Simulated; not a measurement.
# CaO (Fm-3m): Tl_Ca, q = −1, part 2 of 2

One charge state (−1) of a substitutional impurity in CaO (Fm-3m), run in a cell of 54 host atoms with 1 Ca taken out and 1 Tl put in.

Plane-wave PAW DFT, r2SCAN; relaxation and single points of a defect supercell at fixed charge in a uniform background.

So far: The structure; Relaxation, r2SCAN.

## (3) Single point on the relaxed structure

Level of this step: plane-wave PAW DFT, r2SCAN; single point of a charged defect supercell on the structure relaxed with r2SCAN; PAW set soft_1.

The relaxed structure is kept and the sampling changed to a 2×2×2 shifted mesh. This run also reports how far each state near the gap is spread.

The sampling is now a 2×2×2 shifted mesh.

qm1.point/input.yaml reads:

```yaml
crystal:
  checkpoint: "../qm1.relax.run"
  host: checkpoint
total_charge: -1
basis:
  ecutwfc: 500
  xc_grid: 2
hamiltonian:
  xc: r2scan
  pseudopotentials: { kind: paw, paw: { folder: soft_1 } }
kpoints:
  mp_grid: { grid: [2, 2, 2], shift: [0.5, 0.5, 0.5] }
scf:
  occupations: { method: fermi_dirac, width: 0.01 }
  max_iter: 100
output:
  forces: true
  eigenvalues: true
  charged_corrections:
    epsilon: 3.85
    static_epsilon: 16.67
    defect_position: [0.666667, 0.666667, 0.333333]
  eigenstates: { localisation: true }
  populations: true
  band_densities: [{ bands: [v1, v1] }, { bands: [c1, c1] }]
  write_density: true
  write_potential: true
  volumetric_format: npy
  elf: true
checkpoint:
  read: "../qm1.relax.run"
  write: "../qm1.point.run"
  compress: false
  write_wavefunctions: false
  write_every: 100000
```

Started as:

```sh
dft run input.yaml --threads 4 --pin off --max-ram 15073MiB --backend cpu --events-out ev --progress --plain --runs-dir out
```

Numbers of over 12 decimals in the logs are rounded to 6 here.

What it wrote:

```text
[...]
crystal.checkpoint: the structure is that of <dir>, a `relax` run, at its step 4: its result, under r2scan at a charge of -1 e; 54 atoms read, 0 with a starting moment; crystal.structure_sha256 for this input is
[...]
Crystal: 54 atoms, lattice volume = 744.345 Å³
Basis set: ecut = 500 eV, 18883 PW (Γ), exchange–correlation on 150×150×150 points (8 copies of the dense FFT grid, shifted against one another)
Bands: 272, of which v1, the nominal top of the filled ones, is band 218 counted from 1 (217 counted from 0)
Symmetry: 1 space group operations
[...]
k-points: 4 of 8 (time reversal used)
[...]
Stability of the state it starts from, as read at its close in the unpolarized treatment: not read negative (Ritz values of 1 − χ₀K, real part plus size of imaginary part, from 1.1 to 1.6, by its mixing steps under no symmetry)
[...]
SCF iter   6: F=-74263.907575 eV  HF=-74263.907575 eV  |F-HF|=9.36e-9  |Δ(HF+E_count)|=   9.31e-8  Δρ=2.21e-6  dr2=2.75e-8  dr2_τ=4.74e-9  ethr=2.29e-11  ⟨swp⟩=17.2  Hψ=8158  notcnv=0
SCF 1 converged in 6 iterations: F = -74263.907575 eV  dr2 = 2.75e-8
[...]
SCF converged after 6 iterations
Free energy (F): -74263.907575 eV
[...]
Internal energy: -74263.907575 eV  (E = F + TS)
E sigma→0 (E₀):  -74263.907575 eV
Fermi energy:    10.756002 eV
[...]
--- Forces (eV/Å), atoms counted from 1 ---
  atom   1  Ca    -0.00444535    -0.00598532    -0.00479191
  atom   2  O     -0.00769110    -0.00793695    -0.00111205
  [... 12 atoms left out ...]
  atom  15  Ca    -0.00134178     0.00193748     0.00369965
  [... 12 atoms left out ...]
  atom  28  O     -0.00694533    -0.00870478    -0.01790018
  [... 3 atoms left out ...]
  atom  32  O     -0.00855209    -0.01727339    -0.00739077
  [... 1 atom left out ...]
  atom  34  O      0.02126104     0.00645736     0.00747303
  [... 9 atoms left out ...]
  atom  44  O     -0.01661172    -0.00759831    -0.00776277
  atom  45  Ca    -0.00365600     0.00112861    -0.00338522
  atom  46  O      0.00636623     0.01687273     0.00811510
  [... 3 atoms left out ...]
  atom  50  O      0.00719294     0.00703423     0.01617204
  atom  51  Tl     0.00000986    -0.00013839    -0.00058489
  [... 1 atom left out ...]
  atom  53  Ca     0.00329033     0.00102122    -0.00030371
  [... 1 atom left out ...]
  max |Σ_I F_I| component: 1.43e-2 eV/Å
--- Charged-cell corrections in eV (Makov–Payne, q = -1.000 e, ε = 3.850 of the electrons, 16.670 with the ions) ---
[...]
E_corr1          = +0.595995  (monopole, q²α_M/2εL)
  F Makov-Payne    = n/a  (the rows are of the electrons' constant alone; dft place-levels tells what screens the charge)
[...]
--- Band table (eV) ---
[...]
[... further k-points left out ...]
--- Löwdin populations: 54 sites ---
  site symbol       q [e]
     0     Ca      8.3335
     1      O      7.3696
  [... 12 atoms left out ...]
    14     Ca      8.3289
  [... 12 atoms left out ...]
    27      O      7.2836
  [... 3 atoms left out ...]
    31      O      7.2836
  [... 1 atom left out ...]
    33      O      7.2835
  [... 9 atoms left out ...]
    43      O      7.2837
    44     Ca      8.3289
    45      O      7.2837
  [... 3 atoms left out ...]
    49      O      7.2837
    50     Tl     13.0714
  [... 1 atom left out ...]
    52     Ca      8.3289
  [... 1 atom left out ...]
  spilling = 0.017872 (of n_electrons = 436.000000)
--- Band densities, each state counted as filled ---
  window                                       electrons  max residual (eV)  cut levels
  bands: [v1, v1]                               2.000000            9.9e-10           0
  bands: [c1, c1]                               2.000000             4.5e-5           0
```

The job ended after 1.8 min (4 threads of Arm Neoverse V1, shared host; peak memory 4.8 GiB; 6.5 min of CPU time).

Under r2SCAN at a 2×2×2 shifted mesh the largest force component on this structure is 0.02 eV/Å.

From eigenstates.tsv, first k-point; energies on the run's zero. The participation number counts the atoms that a state is spread over, of 54; bands count from 0.

```
spin  band  energy (eV)  occupation  participation  largest share on  share
both   212        7.306        2.00           30.2               O28   0.04
both   213        7.330        2.00           17.1               O50   0.14
both   214        7.331        2.00           17.1               O34   0.12
both   215        7.534        2.00           20.3               O32   0.10
both   216        7.534        2.00           20.3               O34   0.09
both   217        9.376        2.00            7.1              Tl51   0.28
both   218       12.249        0.00           43.8               Ca5   0.04
both   219       12.351        0.00           42.7               Ca5   0.03
both   220       12.351        0.00           42.7               Ca5   0.03
both   221       12.757        0.00           37.0              Tl51   0.05
both   222       12.843        0.00           43.9              Ca23   0.04
```

Under r2SCAN at the first k-point of a 2×2×2 shifted mesh, the highest filled state is spread over 7 of 54 atoms, and the lowest empty one, 2.87 eV above it, is spread over 44 of 54 atoms.

Löwdin populations of the atoms near the centre, and their excess over far atoms of the same element, which can also hold differences between inequivalent host sites (the log counts sites from 0):

```csv
atom,distance from the centre (Å),electrons,excess
Tl51,0.00,13.071,-
O46,2.61,7.284,-0.087
O34,2.61,7.284,-0.087
O28,2.61,7.284,-0.087
O44,2.61,7.284,-0.087
O50,2.61,7.284,-0.087
O32,2.61,7.284,-0.087
Ca15,3.38,8.329,-0.007
```

Smooth density of the highest filled band in the ac plane at fractional y = 0.667, through the centre, with atoms of Ca and Tl within 0.45 Å of it.

Ten even steps from '0' (-0.10 Å⁻³) to '9' (0.08 Å⁻³), each cell a mean:
```
55555555555555555555555555555
55555555555555555555555555555
55555555555555555555555555555
55555555555555555555555555555
55555555555555555555555555555
55555555555555555555555555555
55555555555555555555555555555
55555555555555555555555555555
55555555555555555555555555555
55555555555555555555555555555
55555555555555555555555555555
55555555555555566666555555555
55555555555555667877655555555
55555555555555679999866555555
55555555555555679966997655555
55555555555555679930498665555
55555555555555567983389765555
55555555555555556799899865555
55555555555555555678998765555
55555555555555555566677665555
55555555555555555555566555555
55555555555555555555555555555
55555555555555555555555555555
55555555555555555555555555555
```
Columns run along a (10.2 Å), rows up along c (10.2 Å). Atoms in or near the plane, at fractional coordinates: Ca at (0.00, 0.00), Ca at (0.00, 0.33), Ca at (0.00, 0.67), Ca at (0.33, 0.00), Ca at (0.33, 0.33), Ca at (0.33, 0.67), Ca at (0.67, 0.00), Tl at (0.67, 0.33), Ca at (0.67, 0.67).

Smooth density of the lowest empty band in the ac plane at fractional y = 0.667, through the centre, with atoms of Ca and Tl within 0.45 Å of it.

Ten steps, logarithmic in the rise over the least value, from '0' (0.03 × 1e-2 Å⁻³) to '9' (1.18 × 1e-2 Å⁻³), each cell a mean:
```
99987778999997777899997666688
99877777899987777778997655567
78766667777877777666787655566
67765567766666667666677666666
77766566776665667776667766777
87776667887655567887777777888
99877778998765567999887777899
99976679999986667999997767899
99986667899997777899997666799
99986655689877777778997656678
78876655678865666666787655667
67776655567765445555677765566
77777666667766422344567776666
87777778888766530234456777888
98766789999876542566545667999
99866678999876543577754556789
99976667999987654467753456789
98987667899898766545542346678
77777777777777776654320145677
66566677766656677765543345677
66556677776655667776655555677
86556678988766567887766666688
97666679999876667898887777889
99876679999987667999998777899
```
Columns run along a (10.2 Å), rows up along c (10.2 Å). Atoms in or near the plane, at fractional coordinates: Ca at (0.00, 0.00), Ca at (0.00, 0.33), Ca at (0.00, 0.67), Ca at (0.33, 0.00), Ca at (0.33, 0.33), Ca at (0.33, 0.67), Ca at (0.67, 0.00), Tl at (0.67, 0.33), Ca at (0.67, 0.67).

Electrostatic potential energy in the ac plane at fractional y = 0.667, through the centre, with atoms of Ca and Tl within 0.45 Å of it. With pseudopotentials it is smooth inside the atoms' cores, unlike the true potential.

Values in eV, 13 rows by 16 columns, each cell a mean:
```
-41 -14   8  10  -4 -38 -28   4  10   4 -27 -37  -4  10   8 -16
  5   5   9  11  10   6   3   8  11  11   8   4   6  10  11   9
  9  11  11   8   5   7  11  11   9   5   6  10  11  10   6   5
-23   5  11   4 -26 -32  -2  10   8 -14 -36 -11   9  10  -4 -35
-52 -14   8   8 -16 -51 -31   5  10  -4 -44 -44  -2  10   4 -31
 -7  -2   8  11   9  -3  -7   5  11  10   1  -9   2  10  11   6
 10  10  11  10   9   9  10  10  10   8   9  10  10  10   9   9
 -6   9  11   5 -15 -14   5  11   7 -15 -21  -3  10   9  -2 -20
-50  -8   9   6 -26 -55 -25   6   9 -16 -31 -30  -2  10  -1 -44
-24  -9   8  11   4 -18 -18   4  11   7 -14 -25  -7  10  10  -3
  8   8  10  11  10   9   8   9  10  10  10   7   8  10  10  10
  4  11  11   6  -4   1   9  11   8  -1  -4   7  11  10   2  -5
-40  -1  10   4 -32 -48 -13   9   8 -16 -51 -28   5  10  -4 -46
```
Columns run along a (10.2 Å; values clipped at the 3rd and 97th percentile), rows up along c (10.2 Å). Atoms in or near the plane, at fractional coordinates: Ca at (0.00, 0.00), Ca at (0.00, 0.33), Ca at (0.00, 0.67), Ca at (0.33, 0.00), Ca at (0.33, 0.33), Ca at (0.33, 0.67), Ca at (0.67, 0.00), Tl at (0.67, 0.33), Ca at (0.67, 0.67).

From the caveats of place-levels on the r2SCAN run of this state at a 2×2×2 shifted mesh, each cut to its opening words:

- charge −1: it parts from the run at its places by a charge that spreads by about 1.5 Å along one vector (1.4 Å or more is wide), by its potential at epsilon 3.85, taken [...]
- charge −1: its alignment with the host at atomic sites is doubtful: the cell is too small to show whether the defect's potential has decayed: take a larger one

## (4) Summary of results

| Quantity | Value |
| --- | --- |
| charge | −1 |
| total moment | none, the run has no spin polarisation |
| energy gained in the first finished relaxation of this state as set up | 2.40 eV, from the randomly displaced start |
| largest displacement from the ideal sites | 0.21 Å |
| neighbours of Tl51 | O 2.61, O 2.61, O 2.61, O 2.61, O 2.61, O 2.61 Å |
| move of Tl51 off its site | 0.00 Å |
| highest filled state at the first k-point | spread over 7 of 54 atoms |
| lowest empty state at the first k-point | 2.87 eV above it, spread over 44 of 54 atoms |

At charge −1 the cell relaxes by 2.40 eV from its start (a figure that depends in part on that start) in its first finished relaxation; after the last one (r2SCAN) atoms stand up to 0.21 Å from the ideal sites; at the first k-point the highest filled state is spread over 7 of 54 atoms and the lowest empty one lies 2.87 eV above it. place-levels (r2SCAN) holds charge −1 at 0 μB, and puts (0/−1) at 2.18 eV above the valence top, with a gap of 4.20 eV. The energy fell by 2.402 eV from the randomly displaced start; against the sites as typed, O50 ends farthest off, by 0.21 Å. Against a neutral run at the same places, place-levels reads the difference in charge as wide (1.48 Å where it is widest against the cell, wide from 1.44 Å); the carrier so read can be that of either run. What this leaves open: r2SCAN makes the gap too small and tends to spread out bound carriers; spin–orbit coupling, which can matter with heavy atoms, is left out.

[Logs are printed without paths, hosts, clocks, repeated set-up lines and the standing remarks that a program may print on its own settings, such as how far it seeks lower states.]

[Hosts, paths, dates, database ids (printed as entryN), source tags and the programs' standing remarks are cut or masked in the printed files.]

[A defect's name tells the site on which it was built; relaxed atoms can leave that site.]

[For some hosts the program warned that the k-mesh of the response run may be too coarse for force constants and the static dielectric constant; such warnings are not shown here.]
